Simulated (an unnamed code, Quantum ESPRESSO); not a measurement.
# Lattice dynamics of KBr (Pm-3m) in two programs, part 4 of 4

How does KBr (Pm-3m) vibrate, and is this structure a minimum?

Quantum ESPRESSO 7.5; DFT LDA, scalar-relativistic, plane waves, JTH PAW pseudopotentials.

So far, lowest frequency on the path (cm⁻¹): step 12 (the dispersion under another sum rule (asr no)) 1.48.

## Step 13: Cross-check with the unnamed code

The same cell goes through another code, with its own cutoff. The potentials differ. Its k mesh is centred on Γ.

This step: DFT LDA, scalar-relativistic, plane waves, PseudoDojo norm-conserving pseudopotentials (unnamed code).

input.yaml reads:

```yaml
crystal:
  lattice:
    - [3.832695647, 0.0, 0.0]
    - [0.0, 3.832695647, 0.0]
    - [0.0, 0.0, 3.832695647]
  atoms:
    - { symbol: K, position: [0.0, 0.0, 0.0] }
    - { symbol: Br, position: [0.5, 0.5, 0.5] }
kpoints:
  mp_grid: { grid: [6, 6, 6] }
hamiltonian:
  xc: lda
  pseudopotentials: { kind: nc, accuracy: standard }
scf:
  occupations: { method: fixed }
output:
  eigenvalues: true
phonons:
  method: dfpt
  dielectric: true
  rigid_motions: translations
  qmesh: [2, 2, 2]
  temperatures: { t_max: 1000, t_step: 50 }
  qpath:
    path:
      - [[0.0, 0.0, 0.0], [0.0, 0.5, 0.0], [0.5, 0.5, 0.0], [0.0, 0.0, 0.0], [0.5, 0.5, 0.5], [0.0, 0.5, 0.0]]
      - [[0.5, 0.5, 0.5], [0.5, 0.5, 0.0]]
    npoints: 12
```

Launch:

```console
$ dft run input.yaml --threads 4 --pin off --max-ram 8192MiB --backend cpu --events-out ev --progress --plain --runs-dir out
```

Log:

```text
Engine: dft, aarch64-unknown-linux-gnu
Pseudopotentials: kind: nc
Pseudopotential: K, nc, valence charge 9, recommended cutoff 979.609905 eV (normal), K.nc.paw (PseudoDojo's, or run here from an input of PseudoDojo's; its table is named by hamiltonian.pseudopotentials.accuracy)
Pseudopotential: Br, nc, valence charge 7, recommended cutoff 598.650497 eV (normal), Br.nc.paw (PseudoDojo's, or run here from an input of PseudoDojo's; its table is named by hamiltonian.pseudopotentials.accuracy)
Functional definition: SPW92
  exchange = slater_x
  correlation = pw_c
Crystal: 2 atoms, lattice volume = 56.301 Å³
Basis set: ecut = 979.609905 eV, 3887 PW (Γ), exchange–correlation on 80×80×80 points (8 copies of the dense FFT grid, shifted against one another)
Bands: 12, of which v1, the nominal top of the filled ones, is band 8 counted from 1 (7 counted from 0)
Symmetry: 48 space group operations
k-points: 40 of 216 (irreducible under 8 space group operations, time reversal used)
Non-local potential: K, projectors of the file, l = 0: 2, l = 1: 2, l = 2: 2
Non-local potential: Br, projectors of the file, l = 0: 2, l = 1: 2, l = 2: 2
Initial density: superposition of atomic densities (chi_scale 0.1, normalization cell, long waves kept (reshape's long-wave potential 0.00 eV rms))
Initial wavefunctions: pseudopotential atomic-orbital guess
Functional: x = slater, c = lda
SCF iter   1: F=—  HF=-1247.827845 eV  |F-HF|=—  |Δ(HF+E_count)|=         —  Δρ=4.11e-2  dr2=1.58e0  ethr=3.10e-3  ⟨swp⟩=6.4  Hψ=3111  notcnv=0  defer=66
preconditioner: auto → none  [insulator: Δε(μ)=2.922 eV  Ē_g=14.642 eV  n_scr=6 (ndim 8)  ℏωp=18.5 eV  f_vac=0.000  ε∞_Penn≈2.6]
SCF iter   2: F=—  HF=-1247.142168 eV  |F-HF|=—  |Δ(HF+E_count)|=   6.86e-1  Δρ=8.90e-3  dr2=5.11e-2  ethr=3.10e-3  ⟨swp⟩=3.7  Hψ=1466  notcnv=0  defer=68
SCF iter   3: F=—  HF=-1247.128897 eV  |F-HF|=—  |Δ(HF+E_count)|=   1.33e-2  Δρ=3.88e-3  dr2=6.36e-3  ethr=3.20e-4  ⟨swp⟩=2.0  Hψ=676  notcnv=0  defer=72
SCF iter   4: F=—  HF=-1247.128319 eV  |F-HF|=—  |Δ(HF+E_count)|=   5.78e-4  Δρ=7.45e-4  dr2=2.12e-4  ethr=3.98e-5  ⟨swp⟩=4.0  Hψ=858  notcnv=0  defer=74
SCF iter   5: F=—  HF=-1247.128359 eV  |F-HF|=—  |Δ(HF+E_count)|=   4.00e-5  Δρ=5.40e-5  dr2=1.46e-6  ethr=1.33e-6  ⟨swp⟩=2.6  Hψ=713  notcnv=0  defer=74
SCF iter   6: F=—  HF=-1247.128364 eV  |F-HF|=—  |Δ(HF+E_count)|=   5.12e-6  Δρ=1.16e-5  dr2=9.44e-8  ethr=9.15e-9  ⟨swp⟩=2.6  Hψ=845  notcnv=0  defer=70
SCF iter   7: F=—  HF=-1247.128364 eV  |F-HF|=—  |Δ(HF+E_count)|=   2.74e-8  Δρ=2.26e-6  dr2=2.03e-9  ethr=5.90e-10  ⟨swp⟩=2.5  Hψ=804  notcnv=0  defer=70
SCF iter   8: F=-1247.128364 eV  HF=-1247.128364 eV  |F-HF|=6.05e-11  |Δ(HF+E_count)|=  3.88e-10  Δρ=3.44e-7  dr2=8.29e-11  ethr=1.00e-12  ⟨swp⟩=13.9  Hψ=4729  notcnv=0
SCF 1 converged in 8 iterations: F = -1247.128364 eV  dr2 = 8.29e-11
DFPT response loops at Γ: preconditioner auto → none (the input reference at scf.mixing.eps_inf says where Resta's filter doesn't serve); β = 0.50; Broyden in place of MSR1
── the response to a field inside a basis, on 8×8×8 k-points: an SCF that follows is theirs, and a resumed run solves both again ──
Bands: 9, of which v1, the nominal top of the filled ones, is band 8 counted from 1 (7 counted from 0)
k-points: 20 of 512
Initial density: handed on by an earlier stage of this run
Initial wavefunctions: pseudopotential atomic-orbital guess (no wavefunctions were taken with the density)
Eigensolver: Dense (20 Hₖ)
SCF iter   1: F=—  HF=-1247.127583 eV  |F-HF|=—  |Δ(HF+E_count)|=         —  Δρ=5.77e-5  dr2=3.72e-7  ethr=1.00e-1
preconditioner: auto → none  [insulator: Δε(μ)=4.510 eV  Ē_g=13.554 eV  n_scr=6 (ndim 8)  ℏωp=18.5 eV  f_vac=0.000  ε∞_Penn≈2.9]
SCF iter   2: F=-1247.127584 eV  HF=-1247.127583 eV  |F-HF|=1.13e-7  |Δ(HF+E_count)|=   2.93e-7  Δρ=2.89e-5  dr2=6.29e-8  ethr=2.33e-9
SCF 1 converged in 2 iterations: F = -1247.127584 eV  dr2 = 6.29e-8
DFPT response loops at Γ: mixed as the last ones told, above
WARN: field response: ε∞ stands inside a basis, on 8×8×8 points; the force constants stand on the 6×6×6 k-mesh, whose period is 13.74 times the interband length at k = (0.0000, 0.0000, 0.0000), direct gap 4.338 eV, under 14: take them and everything formed from them as unconverged, and compare with a denser kpoints.mp_grid
NSCF: frozen V_eff on 20 k-points
NSCF: frozen V_eff on 128 k-points
DFPT response loops at q = (0, 0, -0.5) (fractional): preconditioner auto → Resta (q_TF=auto, 2.212 Å⁻¹)  ε∞=3.9 (no band partly filled); β = 1.00, the filter's whole step (`scf.mixing.beta` (0.50) is not read by the response loops at its default; to damp them type it under 1.00, their step now; it binds the ground state too); Broyden in place of MSR1
NSCF: frozen V_eff on 128 k-points
DFPT response loops at q = (0, -0.5, -0.5) (fractional): preconditioner auto → none (the input reference at scf.mixing.eps_inf says where Resta's filter doesn't serve); β = 0.50; Broyden in place of MSR1
NSCF: frozen V_eff on 80 k-points
DFPT response loops at q = (-0.5, -0.5, -0.5) (fractional): mixed as the last ones told, above
SCF converged after 8 iterations
Free energy (F): -1247.128364 eV
Harris-Foulkes:  -1247.128364 eV  (|F-HF|=6.05e-11)
Internal energy: -1247.128364 eV  (E = F + TS)
E sigma→0 (E₀):  -1247.128364 eV
Fermi energy:    3.478303 eV
--- Per-component energies (eV) ---
  E_band       = -104.706236
  E_kinetic    = 400.277792
  E_local      = -842.722228  (includes V_loc(G=0)·N_el)
  E_nonlocal   = 179.497216
  E_hartree    = 209.979745
  E_xc         = -311.454885
  E_vxc        = -261.718675  (∫ρ·V_xc dr)
  E_ewald      = -882.706004
  E_smearing   = -0.000000  (= −TS)
  E_closure    = -0.000000  (closes the sum)
  Σ components = -1247.128364   (vs F -1247.128364, Δ=0.00e0)
--- Band table (eV; the first three rows and the last of 40) ---
  k-point 0: bands = [... 4 lower, -8.2766, 3.1570, 3.1570, 3.1570, 7.4950, 8.8107, 8.8107, 13.2664]
  k-point 1: bands = [... 4 lower, -8.2329, 2.4165, 3.1528, 3.1528, 8.2070, 9.0502, 9.5856, 13.1862]
  k-point 2: bands = [... 4 lower, -8.1325, 1.3549, 3.1425, 3.1425, 9.4502, 9.7202, 11.1195, 13.2024]
  k-point 39: bands = [... 4 lower, -8.4664, 1.5475, 1.5475, 1.5475, 10.9502, 10.9502, 10.9502, 13.3259]
--- Phonons (Γ-DFPT): 2 representative perturbations + reference, on 40 of 216 k-points (Σ response iterations 7) ---
  k mesh reduced under 8 symmetry operations, with k and −k counted as one. Each operation leaves every solved perturbation unchanged. A smaller set is not considered because the run solves the response to a homogeneous field
  ASR residual: 6.132e-4 → 0.000e0 eV/Å²; symmetrization residual: 7.256e-7 eV/Å²
  ASR residual per site (eV/Å²): 6.13e-4 1.80e-4
  Γ frequencies (cm⁻¹): 0.00 0.00 0.00 104.78 104.78 104.78
  ε∞ (high-frequency dielectric tensor):
        3.125367    -0.000000     0.000000
       -0.000000     3.125367     0.000000
        0.000000     0.000000     3.125367
  ε⁰ (static dielectric tensor: ions relaxed, cell fixed):
        7.453187    -0.000000    -0.000000
       -0.000000     7.453187     0.000000
       -0.000000     0.000000     7.453187
  ε⁰ − ε∞ (ionic part):
        4.327820    -0.000000    -0.000000
       -0.000000     4.327820     0.000000
       -0.000000     0.000000     4.327820
  softest optical mode at Γ: 104.78 cm⁻¹; the repairs (sum rule, projections) moved no ω² at Γ by more than (2.07 cm⁻¹)²
  Born effective charges Z* (e; rows j = field, columns β = displacement):
    site 0:
         1.19468   -0.00000   -0.00000
        -0.00000    1.19468    0.00000
         0.00000    0.00000    1.19468
    site 1:
        -1.19468    0.00000    0.00000
         0.00000   -1.19468    0.00000
         0.00000    0.00000   -1.19468
  Z* charge neutrality: 8.654e-4 e pre-enforcement
  solved inside a basis spanned on kpoints, on 8×8×8 k-points, its susceptibility summed on 10×10×10: ε∞ is read to err by 7.0e-3, Z* by 1.0e-2 e (field_mesh: kpoints solves on kpoints); Z* is corrected for what the basis lacks
  optical modes at Γ without the LO–TO term, one row a degenerate level:
      ω (cm⁻¹)  modes    IR ((D/Å)²/amu)
        104.78      3             3.7628
  optical modes at Γ + LO–TO along q̂ = [1.0000, 0.0000, 0.0000]:
      ω (cm⁻¹)  modes    IR ((D/Å)²/amu)
        104.78      2             2.5085
        161.81      1             1.2543
  optical modes at Γ + LO–TO along q̂ = [0.0000, 1.0000, 0.0000]:
      ω (cm⁻¹)  modes    IR ((D/Å)²/amu)
        104.78      2             2.5085
        161.81      1             1.2543
  optical modes at Γ + LO–TO along q̂ = [0.0000, 0.0000, 1.0000]:
      ω (cm⁻¹)  modes    IR ((D/Å)²/amu)
        104.78      2             2.5085
        161.81      1             1.2543
--- Phonons (arbitrary-q DFPT): 4 irreducible q on the 2×2×2 mesh ---
  q = [0.0000, 0.0000, 0.0000] (star 1, of the zone-centre solve; hermiticity 1.37e-6, symmetrization 1.84e-14): -0.00 -0.00 0.00 104.78 104.78 104.78
  q = [0.0000, 0.0000, -0.5000] (star 3, 4 solved perturbations in 208 linear systems a pass and spin channel, the states on 64 of 216 k-point pairs; hermiticity 3.72e-9, symmetrization 1.90e-9): 56.84 56.84 80.18 80.18 110.03 156.17
  q = [0.0000, -0.5000, -0.5000] (star 3, 4 solved perturbations in 208 linear systems a pass and spin channel, the states on 64 of 216 k-point pairs; hermiticity 3.60e-6, symmetrization 1.25e-11): 48.12 74.86 85.65 85.65 128.80 128.80
  q = [-0.5000, -0.5000, -0.5000] (star 1, 2 solved perturbations on 40 of 216 k-point pairs; hermiticity 4.97e-12, symmetrization 2.48e-12): 95.81 95.81 95.81 116.63 116.63 116.63
  sum rule: each row above includes the acoustic sum rule's correction from the zone centre's row sums; it moved no ω² by more than (2.07 cm⁻¹)²
  mesh force constants: q→R imaginary residual 1.31e-17; ASR residual 6.132e-4 → 0.000e0 eV/Å²; symmetrization residual 2.442e-15 eV/Å²
  interpolated dispersion: 75 rows × 6 modes
  density of states and harmonic sums: on the 16×16×16 q-mesh, interpolated from the force constants of a 2×2×2 supercell (with the dipole–dipole term)
  largest difference from the sums on the solved wave vectors: F 7.91e-2 eV, S 1.11e-4 and C_V 3.22e-5 eV/K
  zero-point energy: 0.034373 eV/cell   skipped modes (ω ≤ 0): 3   left out of the sums: 1.22e-4 of the cell's modes: C_V's classical limit lies that fraction below 3 k_B per atom; for a crystal, a wire or a layer, F and S can be off by more, and a phonons.interpolated_qmesh denser along its periods is the remedy for the sampling
```

The job ended after 25 s (4 threads of Arm Neoverse V2, shared host; peak memory 0.68 GiB).

Read from the output:

```yaml
gap_on_the_k_mesh: 4.017 eV
sum_rule_residual_before_enforcement: 6.13e-4 eV/Å²
miss_of_the_charge_sum_rule: 8.65e-4 e
estimated_error_of_the_dielectric_tensor: 0.006977
estimated_error_of_the_born_charges: 0.01001 e
lowest_frequency_on_the_path: 0 cm⁻¹
mean_frequency: 92.4 cm⁻¹
debye_temperature_second_moment: 180 K
logarithmic_mean_frequency: 87.1 cm⁻¹
highest_optical_zone_centre_mode_no_lo_to_term: 104.8 cm⁻¹
lowest_optical_zone_centre_mode: 104.8 cm⁻¹
mean_high_frequency_dielectric_constant: 3.125
largest_born_charge_in_size_third_of_the_trace: 1.195 e
mean_static_dielectric_constant: 7.453
```

Transverse modes. Infrared lines, with heights relative to the strongest:

```
position (cm⁻¹)  label  IR intensity ((D/Å)²/amu), degenerate modes summed, relative
            105    T1u                                                           100
```

The log warns that the force constants on this k mesh are to be taken as unconverged.

## Step 14: Side by side: QE JTH and the unnamed code, PseudoDojo

Worked out from the results:

```yaml
root_mean_square_difference: 1.1 cm⁻¹
largest_difference: 1.49 cm⁻¹
root_mean_square_difference_on_the_path: 1 cm⁻¹
largest_difference_on_the_path: 1.5 cm⁻¹
```

The 12 of 21 modes that differ most. Frequencies side by side:

```
q (reciprocal lattice)  mode  QE JTH (cm⁻¹)  unnamed, PseudoDojo (cm⁻¹)
                 0 0 0     4          106.3                      104.8
                 0 0 0     5          106.3                      104.8
                 0 0 0     6          106.3                      104.8
              0 0 -0.5     3          81.49                      80.18
              0 0 -0.5     4          81.49                      80.18
           0 -0.5 -0.5     1          49.35                      48.12
           0 -0.5 -0.5     2          76.23                      74.86
           0 -0.5 -0.5     5          130.3                      128.8
           0 -0.5 -0.5     6          130.3                      128.8
        -0.5 -0.5 -0.5     4          117.7                      116.6
        -0.5 -0.5 -0.5     5          117.7                      116.6
        -0.5 -0.5 -0.5     6          117.7                      116.6
```

The two runs side by side. Further quantities:

```
                                                                               quantity  QE JTH  unnamed, PseudoDojo
                                                                                mean ε∞   3.147               3.125
largest Born charge in size (e; the first before, the second after the charge sum rule)   1.203               1.195
```

The interpolated bands of the two lie on top of each other.

At the solved wavevectors the largest difference (acoustic modes at Γ apart) is 0.9 % of the highest mode.

## Step 15: Outcome

```yaml
space_group_after_relaxation: Pm-3m
volume_per_atom: 28.2 Å³
gap_on_the_k_mesh: 4.01 eV
highest_optical_zone_centre_mode_no_lo_to_term: 106.3 cm⁻¹
highest_mode_moved_by_the_lo_to_term: 162.8 cm⁻¹
mean_high_frequency_dielectric_constant: 3.15
largest_born_charge_in_size_third_of_the_trace: 1.20 e
mean_static_dielectric_constant: 7.39
q_mesh: 2×2×2
lowest_mode_on_the_q_mesh_acoustic_ones_at_the_zone_centre_apart: 49.4 cm⁻¹
zero_point_energy_per_atom: 17.4 meV
heat_capacity_at_300_k: 24.5 J/(mol atoms K)
vibrational_entropy_at_300_k: 46.7 J/(mol atoms K)
imaginary_modes_on_the_q_mesh: none
largest_difference_from_dft_pseudodojo: 1.49 cm⁻¹
```

In words: KBr (Pm-3m) is dynamically stable on the 2×2×2 mesh; its spectrum reaches 163 cm⁻¹. At the LDA level the optical modes of KBr (Pm-3m) at the zone centre (no LO-TO term) lie at 106 cm⁻¹. Along the directions run, the highest mode that the macroscopic field moves lies at 163 cm⁻¹. Lattice motion raises the mean dielectric constant from 3.147 to 7.390. The Born charge of Br is -1.203 e against a formal charge of -1, somewhat above it. The Lyddane-Sachs-Teller relation holds: (ωLO/ωTO)² is 2.35 and ε₀/ε∞ is 2.35. QE JTH and the unnamed code, PseudoDojo differ by 1.1 cm⁻¹ in the root mean square and by 1.5 cm⁻¹ at most, 0.9 % of the highest mode compared (acoustic modes at Γ left out; ph.x's values are those before the sum rule); the two use different potentials, and the cell was not relaxed for the second set. These are harmonic frequencies at zero temperature: anharmonic shifts and linewidths and thermal expansion are left out. The unnamed code's log warns that force constants on this k mesh are to be taken as unconverged, an error that the frequencies of both programs share. The q mesh stands for a supercell only 7.7 Å across, so branches between the solved wavevectors are rough. The structure comes from a database and need not be the phase that is stable at ambient conditions.

[Host names and launcher messages were left out of these logs when they were recorded.]

[Logs are printed without paths, hosts, clocks, repeated set-up lines and the standing remarks that a program may print on its own settings, such as how far it seeks lower states.]

[Hosts, paths, dates, database ids (printed as entryN), source tags and the programs' standing remarks are cut or masked in the printed files.]
